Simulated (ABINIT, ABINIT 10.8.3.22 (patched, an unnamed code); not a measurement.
# A GW run on SiC (Moissanite) in ABINIT, with inputs changed

Aim: change inputs of a GW run on SiC (Moissanite) and see what moves.

Calculated with ABINIT 10.8.3.22 (patched build); LDA and many-body steps on it, plane waves.

## (1) Set-up

Symmetry: P6_3mc, No. 186, hexagonal system. The conventional cell has a = 3.076 Å, b = 3.076 Å, c = 5.048 Å, α = 90.00°, β = 90.00°, γ = 120.00°. Nearest to Si lie 4 C at 1.87 to 1.94 Å. C has 4 Si at 1.87 to 1.94 Å nearest. Farther neighbours are not listed.

The cell and positions come from the Crystallography Open Database and are kept as given unless a step says otherwise.

## (2) Screening, 3×3×2 mesh, 58 bands, screening to 141.5 eV

This step: ABINIT 10.8.3.22 (patched build); RPA screening on LDA, plane waves, norm-conserving pseudopotentials.

The RPA dielectric matrix is built and inverted for each q.

Input file run.abi:

```
acell 3*1.0 Angstrom
rprim 
  3.075999999976 0.000000000005 0.000000000000
  -1.537999999993 2.663894142018 0.000000000000
  0.000000000000 0.000000000000 5.048000000000
ntypat 2
znucl 14 6
natom 4
typat 1 1 2 2
xred 
  0.333333333333 0.666666666667 0.000000000000
  0.666666666667 0.333333333333 0.500000000000
  0.333333333333 0.666666666667 0.385000000000
  0.666666666667 0.333333333333 0.885000000000
pp_dirpath "pseudos"
pseudos "Si.upf, C.upf"
ecut 37
ngkpt 3 3 2
nshiftk 1
shiftk 0 0 0
kptopt 1
chksymbreak 0
istwfk *1
occopt 1
irdwfk 1
optdriver 3
nband 58
ecuteps 5.2
inclvkb 2
awtr 1
symchi 1
indata_prefix "in"
outdata_prefix "out"
tmpdata_prefix "tmp"
```

Command:

```sh
abinit run.abi > log
```

Output:

```text
.Version 10.8.3.22 of ABINIT. v10.8.2 released Aug 2026.

 Symmetries : space group P6_3 m c (#186); Bravais hP (primitive hexag.)
[... echo of the input left out ...]
== DATASET  1 ==================================================================
-   mpi_nproc: 1, omp_nthreads: -1 (-1 if OMP is not activated)

--- !DatasetInfo
iteration_state: {dtset: 1, }
dimensions: {natom: 4, nkpt: 6, mband: 58, nsppol: 1, nspinor: 1, nspden: 1, mpw: 3018, }
cutoff_energies: {ecut:  37.0, pawecutdg:  -1.0, }
electrons: {nelect:   1.60000000E+01, charge:   0.00000000E+00, occopt:   1.00000000E+00, tsmear:   1.00000000E-02, }

 SCREENING: Calculation of the susceptibility and dielectric matrices

 Based on a program developped by R.W. Godby, V. Olevano, G. Onida, and L. Reining.
 Incorporated in ABINIT by V. Olevano, G.-M. Rignanese, and M. Torrent.
.Using double precision arithmetic ; gwpc =  8

[... cell and pseudopotentials left out ...]
--------------------------------------------------------------------------------

 ==== K-mesh for the wavefunctions ====
 Number of points in the irreducible wedge :     6
[... list of points left out ...]
 Together with 12 symmetry operations and time-reversal symmetry
 yields    18 points in the full Brillouin Zone.

 ==== Q-mesh for the screening function ====
 Number of points in the irreducible wedge :     6
[... list of points left out ...]
 Together with 12 symmetry operations and time-reversal symmetry
 yields    18 points in the full Brillouin Zone.

 setmesh: FFT mesh size selected  =    20x   20x   36
          total number of points  =        14400

 vcoul_init : cutoff-mode = AUXILIARY_FUNCTION
 q-points for optical limit:   1
     1)      0.000010    0.000020    0.000030

- screening: taking advantage of time-reversal symmetry
- Maximum band index for partially occupied states nbvw = 8
- Remaining bands to be divided among processors   nbcw = 50
- Number of bands treated by each node ~50

 Number of electrons calculated from density =   16.0000; Expected =   16.0000
 average of density, n =  0.057319
 r_s =    1.6089
 omega_plasma =   23.0944 [eV]

 calculating chi0 at frequencies [eV] :
  1    0.000000E+00    0.000000E+00
  2    0.000000E+00    2.309436E+01

--------------------------------------------------------------------------------
  q-point number  1        q = ( 0.000000, 0.000000, 0.000000) [r.l.u.]
--------------------------------------------------------------------------------
[... chi0 elements left out ...]
 For q-point:  0.000010 0.000020 0.000030
  dielectric constant =   8.8010
  dielectric constant without local fields =   9.6346

  Average fulfillment of the sum rule on Im[epsilon] for q-point    1 :     69.26  [%]
[... wings left out ...]
  q-point number  2        q = ( 0.333333, 0.000000, 0.000000) [r.l.u.]
--------------------------------------------------------------------------------
[... chi0 elements left out ...]
  Average fulfillment of the sum rule on Im[epsilon] for q-point    2 :     76.63  [%]

 [... 4 further q-points ...]
```

Wall time 16 s (1 MPI rank of Arm Neoverse N1, shared host); peak memory 0.16 GiB.

This step gave:

- ε∞ with local fields, on this mesh, along the program's q direction: 8.801
- the same without local fields: 9.635
- plasma frequency: 23.09 eV
- plane waves in the screening matrix: 147

Local fields lower ε∞ by 9 %. On a Γ-centred mesh this coarse the value itself is usually too large, while a short band sum pulls it down.

## (3) Base

The self-energy is evaluated for the states that the input lists, and the levels follow from it, in one-shot runs by the linearised quasiparticle equation.

This step: G0W0 on LDA, plane waves, norm-conserving pseudopotentials.

Changes to run.abi since step 2:

```diff
@@ -25,8 +25,19 @@
 irdwfk 1
-optdriver 3
+optdriver 4
 nband 58
+gwcalctyp 0
+ecutsigx 37
+symsigma 1
+nkptgw 3
+kptgw 
+  0.0000000000 0.0000000000 0.0000000000
+  0.3333333333 0.3333333333 0.0000000000
+  0.3333333333 0.0000000000 0.0000000000
+bdgw 
+  6 10
+  7 10
+  7 10
 ecuteps 5.2
-inclvkb 2
-awtr 1
-symchi 1
+irdscr 1
+ppmodel 1
 indata_prefix "in"
```

Command:

```sh
abinit run.abi > log
```

Output:

```text
.Version 10.8.3.22 of ABINIT. v10.8.2 released Aug 2026.

 Symmetries : space group P6_3 m c (#186); Bravais hP (primitive hexag.)
[... echo of the input left out ...]
== DATASET  1 ==================================================================
-   mpi_nproc: 1, omp_nthreads: -1 (-1 if OMP is not activated)

--- !DatasetInfo
iteration_state: {dtset: 1, }
dimensions: {natom: 4, nkpt: 6, mband: 58, nsppol: 1, nspinor: 1, nspden: 1, mpw: 3018, }
cutoff_energies: {ecut:  37.0, pawecutdg:  -1.0, }
electrons: {nelect:   1.60000000E+01, charge:   0.00000000E+00, occopt:   1.00000000E+00, tsmear:   1.00000000E-02, }

 SIGMA: Calculation of the GW corrections

 Based on a program developped by R.W. Godby, V. Olevano, G. Onida, and L. Reining.
 Incorporated in ABINIT by V. Olevano, G.-M. Rignanese, and M. Torrent.
.Using double precision arithmetic ; gwpc =  8

[... cell and pseudopotentials left out ...]
--------------------------------------------------------------------------------

 ==== K-mesh for the wavefunctions ====
 Number of points in the irreducible wedge :     6
[... list of points left out ...]
 Together with 12 symmetry operations and time-reversal symmetry
 yields    18 points in the full Brillouin Zone.

 ==== Q-mesh for screening function ====
 Number of points in the irreducible wedge :     6
[... list of points left out ...]
 Together with 12 symmetry operations and time-reversal symmetry
 yields    18 points in the full Brillouin Zone.

 vcoul_init : cutoff-mode = AUXILIARY_FUNCTION
 q-points for optical limit:   1
     1)      0.000010    0.000020    0.000030
 setmesh: FFT mesh size selected  =    27x   27x   54
          total number of points  =        39366

 Number of electrons calculated from density =   16.0000; Expected =   16.0000
 average of density, n =  0.057319
 r_s =    1.6089
 omega_plasma =   23.0944 [eV]

 === KS Band Gaps ===
  >>>> For spin  1
   Minimum direct gap =   4.3111 [eV], located at k-point      :   0.3333  0.0000  0.0000
   Fundamental gap    =   2.2220 [eV], Top of valence bands at :   0.0000  0.0000  0.0000
                                       Bottom of conduction at :   0.3333  0.3333  0.0000
 SIGMA fundamental parameters:
 PLASMON POLE MODEL  1
 number of plane-waves for SigmaX                 2997
 number of plane-waves for SigmaC and W            147
 number of plane-waves for wavefunctions          2997
 number of bands                                    58
 number of independent spin polarizations            1
 number of spinorial components                      1
 number of k-points in IBZ                           6
 number of q-points in IBZ                           6
 number of symmetry operations                      12
 number of k-points in BZ                           18
 number of q-points in BZ                           18
 number of frequencies for dSigma/dE                 9
 frequency step for dSigma/dE [eV]                0.25
 number of omega for Sigma on real axis              0
 max omega for Sigma on real axis  [eV]           0.00
 zcut for avoiding poles [eV]                     0.10

 EPSILON^-1 parameters (SCR file):
 dimension of the eps^-1 matrix on file            147
 dimension of the eps^-1 matrix used               147
 number of plane-waves for wavefunctions          2997
 number of bands                                    58
 number of q-points in IBZ                           6
 number of frequencies                               2
 number of real frequencies                          1
 number of imag frequencies                          1

 matrix elements of self-energy operator (all in [eV])

 Perturbative Calculation

--- !SelfEnergy_ee
iteration_state: {dtset: 1, }
kpoint     : [   0.000,    0.000,    0.000, ]
spin       : 1
KS_gap     :    4.582
QP_gap     :    5.355
Delta_QP_KS:    0.772
data: !SigmaeeData |
     Band     E0 <VxcDFT>   SigX SigC(E0)      Z dSigC/dE  Sig(E)    E-E0       E
        6   7.133 -14.990 -17.767   2.770   0.797  -0.255 -14.995  -0.006   7.127
        7   7.133 -14.990 -17.767   2.770   0.797  -0.255 -14.995  -0.006   7.127
        8   7.406 -14.790 -16.951   2.291   0.800  -0.251 -14.687   0.103   7.509
        9  11.988 -12.231  -6.614  -4.531   0.808  -0.238 -11.355   0.876  12.864
       10  13.440 -12.726  -6.990  -4.715   0.799  -0.251 -11.909   0.817  14.256

--- !SelfEnergy_ee
iteration_state: {dtset: 1, }
kpoint     : [   0.333,    0.333,    0.000, ]
spin       : 1
KS_gap     :    6.273
QP_gap     :    7.288
Delta_QP_KS:    1.014
data: !SigmaeeData |
     Band     E0 <VxcDFT>   SigX SigC(E0)      Z dSigC/dE  Sig(E)    E-E0       E
        7   3.355 -12.968 -16.502   3.129   0.789  -0.268 -13.287  -0.320   3.035
[...]
--- !SelfEnergy_ee
iteration_state: {dtset: 1, }
kpoint     : [   0.333,    0.000,    0.000, ]
spin       : 1
KS_gap     :    4.311
QP_gap     :    5.236
Delta_QP_KS:    0.925
data: !SigmaeeData |
     Band     E0 <VxcDFT>   SigX SigC(E0)      Z dSigC/dE  Sig(E)    E-E0       E
[...]
8   6.203 -14.579 -17.688   2.927   0.795  -0.258 -14.724  -0.145   6.057
        9  10.514 -10.835  -5.676  -4.209   0.821  -0.217 -10.055   0.780  11.294
       10  12.172 -11.492  -6.132  -4.258   0.815  -0.227 -10.594   0.898  13.070

== END DATASET(S) ==============================================================
================================================================================

 -outvars: echo values of variables after computation  --------
           etotal      0.0000000000E+00
            nband          58
             nkpt           6
          spgroup         186
 [... the other variables as echoed above ...]

 Calculation completed.
```

Run time: 15 s. Hardware: 1 MPI rank; peak memory 0.16 GiB.

This step gave:

* G0W0 gap on the points computed: 2.814 eV
* starting gap on the mesh: 2.222 eV
* k of the valence top: 0, 0, 0
* k of the conduction bottom: 0.3333, 0.3333, 0
* Z at the valence top: 0.8
* Z at the conduction bottom: 0.829
* least direct G0W0 gap on the computed points: 5.237 eV

The gap on the mesh goes from 2.22 eV to 2.81 eV, a correction of +0.59 eV.

## (4) Scissors in G

Changes to run.abi since step 3:

```diff
@@ -42,2 +42,3 @@
 ppmodel 1
+mbpt_sciss 1.0 eV
 indata_prefix "in"
```

Command:

```sh
abinit run.abi > log
```

Output:

```text
.Version 10.8.3.22 of ABINIT. v10.8.2 released Aug 2026.

 Symmetries : space group P6_3 m c (#186); Bravais hP (primitive hexag.)
[... echo of the input left out ...]
== DATASET  1 ==================================================================
-   mpi_nproc: 1, omp_nthreads: -1 (-1 if OMP is not activated)

--- !DatasetInfo
iteration_state: {dtset: 1, }
dimensions: {natom: 4, nkpt: 6, mband: 58, nsppol: 1, nspinor: 1, nspden: 1, mpw: 3018, }
cutoff_energies: {ecut:  37.0, pawecutdg:  -1.0, }
electrons: {nelect:   1.60000000E+01, charge:   0.00000000E+00, occopt:   1.00000000E+00, tsmear:   1.00000000E-02, }

 SIGMA: Calculation of the GW corrections

 Based on a program developped by R.W. Godby, V. Olevano, G. Onida, and L. Reining.
 Incorporated in ABINIT by V. Olevano, G.-M. Rignanese, and M. Torrent.
.Using double precision arithmetic ; gwpc =  8

[... cell and pseudopotentials left out ...]
--------------------------------------------------------------------------------

 ==== K-mesh for the wavefunctions ====
 Number of points in the irreducible wedge :     6
[... list of points left out ...]
 Together with 12 symmetry operations and time-reversal symmetry
 yields    18 points in the full Brillouin Zone.

 ==== Q-mesh for screening function ====
 Number of points in the irreducible wedge :     6
[... list of points left out ...]
 Together with 12 symmetry operations and time-reversal symmetry
 yields    18 points in the full Brillouin Zone.

 vcoul_init : cutoff-mode = AUXILIARY_FUNCTION
 q-points for optical limit:   1
     1)      0.000010    0.000020    0.000030
 setmesh: FFT mesh size selected  =    27x   27x   54
          total number of points  =        39366

 Number of electrons calculated from density =   16.0000; Expected =   16.0000
[...]
number of plane-waves for wavefunctions          2997
 number of bands                                    58
 number of q-points in IBZ                           6
 number of frequencies                               2
 number of real frequencies                          1
 number of imag frequencies                          1

 matrix elements of self-energy operator (all in [eV])

 Perturbative Calculation

--- !SelfEnergy_ee
iteration_state: {dtset: 1, }
kpoint     : [   0.000,    0.000,    0.000, ]
spin       : 1
KS_gap     :    4.582
QP_gap     :    5.471
Delta_QP_KS:    0.889
data: !SigmaeeData |
     Band     E0 <VxcDFT>   SigX SigC(E0)      Z dSigC/dE  Sig(E)    E-E0       E
        6   7.133 -14.990 -17.767   2.826   0.799  -0.252 -14.951   0.039   7.171
        7   7.133 -14.990 -17.767   2.826   0.799  -0.252 -14.951   0.039   7.171
        8   7.406 -14.790 -16.951   2.354   0.802  -0.247 -14.635   0.155   7.561
[...]
--- !SelfEnergy_ee
iteration_state: {dtset: 1, }
kpoint     : [   0.333,    0.333,    0.000, ]
spin       : 1
KS_gap     :    6.273
QP_gap     :    7.395
Delta_QP_KS:    1.122
data: !SigmaeeData |
     Band     E0 <VxcDFT>   SigX SigC(E0)      Z dSigC/dE  Sig(E)    E-E0       E
[...]
--- !SelfEnergy_ee
iteration_state: {dtset: 1, }
kpoint     : [   0.333,    0.000,    0.000, ]
spin       : 1
KS_gap     :    4.311
QP_gap     :    5.348
Delta_QP_KS:    1.037
data: !SigmaeeData |
     Band     E0 <VxcDFT>   SigX SigC(E0)      Z dSigC/dE  Sig(E)    E-E0       E
[...]
9  10.514 -10.835  -5.676  -4.239   0.823  -0.216  -9.901   0.934  11.448
       10  12.172 -11.492  -6.132  -4.289   0.816  -0.226 -10.434   1.058  13.230

== END DATASET(S) ==============================================================
================================================================================

 -outvars: echo values of variables after computation  --------
           etotal      0.0000000000E+00
            nband          58
             nkpt           6
          spgroup         186
 [... the other variables as echoed above ...]

 Calculation completed.
```

Elapsed: 15 s, on 1 MPI rank; peak memory 0.16 GiB.

Numbers from this step:

- G0W0 gap on the points computed: 2.907 eV
- starting gap on the mesh: 2.222 eV
- k of the valence top: 0, 0, 0
- k of the conduction bottom: 0.3333, 0.3333, 0
- Z at the valence top: 0.802
- Z at the conduction bottom: 0.83
- least direct G0W0 gap on the computed points: 5.349 eV

## (5) A keyword of another program

Changes to run.abi since step 4:

```diff
@@ -42,3 +42,3 @@
 ppmodel 1
-mbpt_sciss 1.0 eV
+nomega 100
 indata_prefix "in"
```

Command:

```sh
abinit run.abi > log
```

Output:

```text
.Version 10.8.3.22 of ABINIT. v10.8.2 released Aug 2026.

 Symmetries : space group P6_3 m c (#186); Bravais hP (primitive hexag.)
================================================================================
 Values of the parameters that define the memory need of the present run
     intxc =       0    ionmov =       0      iscf =       7    lmnmax =       6
     lnmax =       6     mgfft =      54  mpssoang =       3    mqgrid =    3001
     natom =       4  nloc_mem =       1    nspden =       1   nspinor =       1
    nsppol =       1      nsym =      12    n1xccc =    2501    ntypat =       2
    occopt =       1   xclevel =       1
-    mband =          58        mffmem =           1         mkmem =           6
       mpw =        3018          nfft =       55296          nkpt =           6
================================================================================
  Rough estimation (10% accuracy) of disk space for files :
================================================================================

--------------------------------------------------------------------------------
------------- Echo of variables that govern the present computation ------------
--------------------------------------------------------------------------------
 -outvars: echo values of preprocessed input variables --------
            acell      1.8897261259E+00  1.8897261259E+00  1.8897261259E+00 Bohr

             bdgw           6      10       7      10       7      10
      chksymbreak           0
             ecut      3.70000000E+01 Hartree
          ecuteps      5.20000000E+00 Hartree
         ecutsigx      3.70000000E+01 Hartree
          ecutwfn      3.70000000E+01 Hartree
-          fftalg         112
           irdscr           1
           irdwfk           1

[...]
kptrlen      1.74383927E+01
P           mkmem           6
            natom           4
            nband          58
            ngfft          32      32      54
             nkpt           6
           nkptgw           3
           npweps         147
          npwsigx        2997
           npwwfn        2997
             nsym          12
           ntypat           2
              occ      2.000000  2.000000  2.000000  2.000000  2.000000  2.000000
                       2.000000  2.000000  0.000000  0.000000  0.000000  0.000000
                       0.000000  0.000000  0.000000  0.000000  0.000000  0.000000
                       0.000000  0.000000  0.000000  0.000000  0.000000  0.000000
[...]
0.000000  0.000000  0.000000  0.000000  0.000000  0.000000
                       0.000000  0.000000  0.000000  0.000000  0.000000  0.000000
                       0.000000  0.000000  0.000000  0.000000
        optdriver           4
            rprim      3.0760000000E+00  5.0000000000E-12  0.0000000000E+00
[...]
spgroup         186

             xred      3.3333333333E-01  6.6666666667E-01  0.0000000000E+00
[...]
3.3333333333E-01  6.6666666667E-01  3.8500000000E-01
                       6.6666666667E-01  3.3333333333E-01  8.8500000000E-01
            znucl       14.00000    6.00000

================================================================================

 chkinp: Checking input parameters for consistency.

--- !ERROR
message: |
    Found token: `NOMEGA` in the input file.
    This name is not one of the registered input variable names (see
    Action: check your input file. Perhaps you mistyped the input variable,
    or specified "img", although this was not permitted for this input variable.

--- from the log ---
Found token: `NOMEGA` in the input file.
    This name is not one of the registered input variable names (see
    Action: check your input file. Perhaps you mistyped the input variable,
    or specified "img", although this was not permitted for this input variable.
```

It took 0.29 s on 1 MPI rank; peak memory 0.05 GiB.

The run stopped with an error after 0.29 s.

The program's words: Found token: `NOMEGA` in the input file. This name is not one of the registered input variable names (see Action: check your input file. Perhaps you mistyped the input variable, or specified "img", although this was not permitted for this input variable.

The fault put into this input: a keyword of another program.

## (6) The runs together

Times are wall times on 1 MPI rank of Arm Neoverse N1, shared host, good to a factor of about two. A run's time includes the screening step that it read.

```
          run   mesh  bands  screening cutoff (eV)  DFT gap (eV)  gap on the mesh (eV)  direct (eV)  ε∞ used  time
         base  3×3×2     58                  141.5         2.222                 2.814        5.237     8.80  32 s
scissors in G  3×3×2     58                  141.5         2.222                 2.907        5.349     8.80  32 s
```

## (7) Summary of results

```
base          : 2.814 eV
scissors in G : 2.907 eV
known limits  : not at the basis limit; coarse k mesh
```

**Reading.** Scissors in G: +0.093 eV against base (keys changed: mbpt_sciss). Bands and cutoff are finite, so the gap is not at the basis limit. The miss can reach some tenths of an eV and take either sign; the mesh is an error of its own. In the G0W0 runs levels were corrected at 3 k points alone, so a gap called «on the mesh» is the least over those, and an edge elsewhere would be missed. The 3×3×2 mesh is coarse for this cell, which bears on the long-range parts of exchange and screening.

[Paths, hosts, dates, memory and timing lines, banners, echoed tables and standing remarks are left out of the program output.]

[Logs are printed without paths, hosts, clocks, repeated set-up lines and the standing remarks that a program may print on its own settings, such as how far it seeks lower states.]

[Runs of the session that timed out or met a known fault of the program may be left out.]

[Hosts, paths, dates, database ids (printed as entryN), source tags and the programs' standing remarks are cut or masked in the printed files.]

[G0W0 gaps are taken among the corrected bands and points alone; a level outside them can change the order at an edge.]

[Where the unnamed code stands beside ABINIT at settings called matched, ABINIT's density can come from a denser mesh and the files from another edition; pairs whose starting gaps differed by over 0.03 eV were left out, so agreement reads better than it is.]
